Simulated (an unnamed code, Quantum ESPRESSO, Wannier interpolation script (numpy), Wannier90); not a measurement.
**SnP: spin Hall conductivity from Wannier functions**

Wanted: a Wannier model of SnP with spin–orbit coupling and its spin Hall conductivity.

Method: PBEsol, plane waves, spinors with spin–orbit coupling; Wannier interpolation on the unnamed code's states.

Most raw output is cut from this account.

### 1. The starting structure

It takes space group Fm-3m (No. 225, cubic). Conventional cell: a = 5.559 Å, b = 5.559 Å, c = 5.559 Å, α = 90.00°, β = 90.00°, γ = 90.00°. Nearest to Sn lie 6 P at 2.78 Å. Nearest to P lie 6 Sn at 2.78 Å. Farther neighbours are not listed.

The cell is taken from the Materials Project. The cell comes from a database of computed structures and need not be a phase that has been made.

### 2. SCF on spinors

A spin Hall current needs spin–orbit coupling here, so the states are spinors from the start. The run fixes the density and the energy scale for the windows of the Wannier step. A path through the zone is solved too, as a test for the model.

Input file input.yaml:

```yaml
crystal:
  lattice:
    - [0.0, 2.7793363473, 2.7793363473]
    - [2.7793363473, 0.0, 2.7793363473]
    - [2.7793363473, 2.7793363473, 0.0]
  atoms:
    - { symbol: Sn, position: [0.5, 0.5, 0.5] }
    - { symbol: P, position: [0.0, 0.0, 0.0] }
kpoints:
  mp_grid: { grid: [7, 7, 7] }
  band_path:
    path:
      - [0.0, 0.0, 0.0]
      - [0.5, 0.0, 0.5]
      - [0.625, 0.25, 0.625]
      - [0.375, 0.375, 0.75]
      - [0.0, 0.0, 0.0]
      - [0.5, 0.5, 0.5]
    npoints: 15
scf:
  occupations: { method: methfessel_paxton, width: 0.025 }
  n_extra_bands: 9
  max_iter: 120
hamiltonian:
  xc: pbesol
magnetization:
  noncollinear: true
  spin_orbit: true
output:
  write_bands: true
  eigenvalues: true
checkpoint:
  write: ck
basis:
  ecutwfc: "36.7 Ry"
```

Launch:

```sh
> dft run input.yaml --threads 2 --pin off --max-ram 6144MiB --backend cpu --events-out ev --progress --plain --runs-dir out
```

The job ended after 7.1 s (2 threads of Arm Neoverse V2, shared host; peak memory 0.42 GiB; 14 s of CPU time).

Read from the output:

```yaml
fermi_energy: 10.24 eV
```

The run, held to time reversal, converged; its Fermi energy lies at 10.24 eV on this program's zero.

### 3. The Wannier set

Hall sums need up to millions of k-points, far too many to solve directly. Wannier functions carry the Hamiltonian from a coarse mesh to any point. States in the frozen window are kept exactly on the mesh, and the wide outer window gives the s and p orbitals states to project on.

Trial orbitals: Sn 5s, Sn 5p, P 3s and P 3p (16 spinor functions). The windows are counted from the Fermi energy of the run before: outer to 12.9 eV above it, frozen to 2.3 eV.

input.yaml, the sections that differ from step 2:

```yaml
kpoints:
  mp_grid: { grid: [7, 7, 7] }
checkpoint:
  read: ck
output:
  wannier:
    kmesh: [4, 4, 4]
    projections:
      - { species: Sn, l: s, shell: 5 }
      - { species: Sn, l: p, shell: 5 }
      - { species: P, l: s, shell: 3 }
      - { species: P, l: p, shell: 3 }
    seedname: w
    disentanglement: { window: [-3.17, 23.12], frozen_window: [-3.17, 12.54] }
# crystal, scf, hamiltonian, magnetization, basis: as in step 2
```

Wall time 6.7 s (2 threads); peak memory 0.42 GiB.

The run wrote the overlaps, projections and energies for the next step.

### 4. Berry-phase sums

Now the model is summed over the zone. Several meshes show the convergence; the finer ones use the symmetry of the state to skip equivalent points.

A script picks the subspace from the projections, lowers the spread by a short descent, and takes spin and orbital operators from the orthonormalised projections. Pairs of states closer than 0.02 eV are damped in the spin and orbital sums (the key broadening serves the optics alone). Meshes are rounded to multiples of the Wannier mesh, and the results are averaged over the point group, which imposes its zeros and equalities. The tops of the windows are set anew from the energies on the Wannier mesh. 

Input file berry.in:

```
seed = w
model = projections
fermi_energy = 10.24279
temperature = 300
threads = 2
electrons = 9
meshes = 32 32 32  64 64 64  96 96 96
reduce_mesh = true
outer_window = -3.17 22.20
frozen_window = -3.17 12.79
subspace_iterations = 15
spread_steps = 150
start = atomic
broadening = 0.1
bands_file = bands.tsv
path = 0 0 0  0.5 0 0.5  0.625 0.25 0.625  0.375 0.375 0.75  0 0 0  0.5 0.5 0.5
check_window = 1.5
```

Launch:

```sh
> python berry.py berry.in
```

Elapsed: 18 s, on 2 threads; peak memory 0.12 GiB.

The model misses the run's bands near the Fermi energy by more than 50 meV r.m.s. or 400 meV, so its sums are not taken as properties.

Read from the output:

| Item | Value |
| --- | --- |
| least singular value of the projections | 2.99e-12 |
| miss along the path near the Fermi energy, r.m.s. | 0.06876 eV |
| miss along the path near the Fermi energy, largest | 0.1968 eV |

### 5. A changed input

One choice of the model is changed to see whether the results hang on it: no averaging over the point group.

berry.in: that of step 4 with these lines changed.

```diff
@@ -6,4 +6,3 @@
 electrons = 9
-meshes = 32 32 32  64 64 64  96 96 96
-reduce_mesh = true
+meshes = 32 32 32
 outer_window = -3.17 22.20
@@ -14,2 +13,4 @@
 broadening = 0.1
+symmetrise = false
+reduce_mesh = false
 bands_file = bands.tsv
```

Launch:

```sh
> python berry.py berry.in
```

The job ended after 14 s (2 threads; peak memory 0.12 GiB; 26 s of CPU time).

Read from the output:

- gauge-invariant spread: 23.26 Å²
- miss along the path near the Fermi energy, r.m.s.: 0.06876 eV
- miss along the path near the Fermi energy, largest: 0.1968 eV
- total spread: 34.77 Å²

The miss along the path goes from 69 to 69 meV r.m.s. That is beyond the limits, so its sums don't count.

### 6. Another try

One choice of the model is changed to see whether the results hang on it: a narrow outer window.

berry.in: that of step 5 with these lines changed.

```diff
@@ -6,4 +6,4 @@
 electrons = 9
-meshes = 32 32 32
-outer_window = -3.17 22.20
+meshes = 32 32 32  64 64 64
+reduce_mesh = true
 frozen_window = -3.17 12.79
@@ -13,4 +13,3 @@
 broadening = 0.1
-symmetrise = false
-reduce_mesh = false
+outer_window = -3.17 18.42
 bands_file = bands.tsv
```

Launch:

```sh
> python berry.py berry.in
```

The job ended after 11 s (2 threads; peak memory 0.12 GiB).

Numbers from this step:

| Item | Value |
| --- | --- |
| gauge-invariant spread | 27.73 Å² |
| miss along the path near the Fermi energy, r.m.s. | 0.06933 eV |
| miss along the path near the Fermi energy, largest | 0.1704 eV |
| total spread | 42.87 Å² |

The miss along the path goes from 69 to 69 meV r.m.s. That is beyond the limits, so its sums don't count.

### 7. Results

```json
{"Hall conductivities": "none obtained"}
```

**Reading.** No Hall value is taken from this chain: the model missed its limits, as told above.

[Logs and program files are shortened in this print: banners, set-up blocks, solver, clock and traceback lines can be left out without a mark of their own.]

[Logs are printed without paths, hosts, clocks, repeated set-up lines and the standing remarks that a program may print on its own settings, such as how far it seeks lower states.]

[Hosts, paths, dates, database ids (printed as entryN), source tags and the programs' standing remarks are cut or masked in the printed files.]

[Where a cell is said to come from a database of computed structures, the database is the Materials Project.]

[Lattice constants of own cells that a recipe calls measured were typed without a cited source.]

[This study's Quantum ESPRESSO runs used version 7.5.]
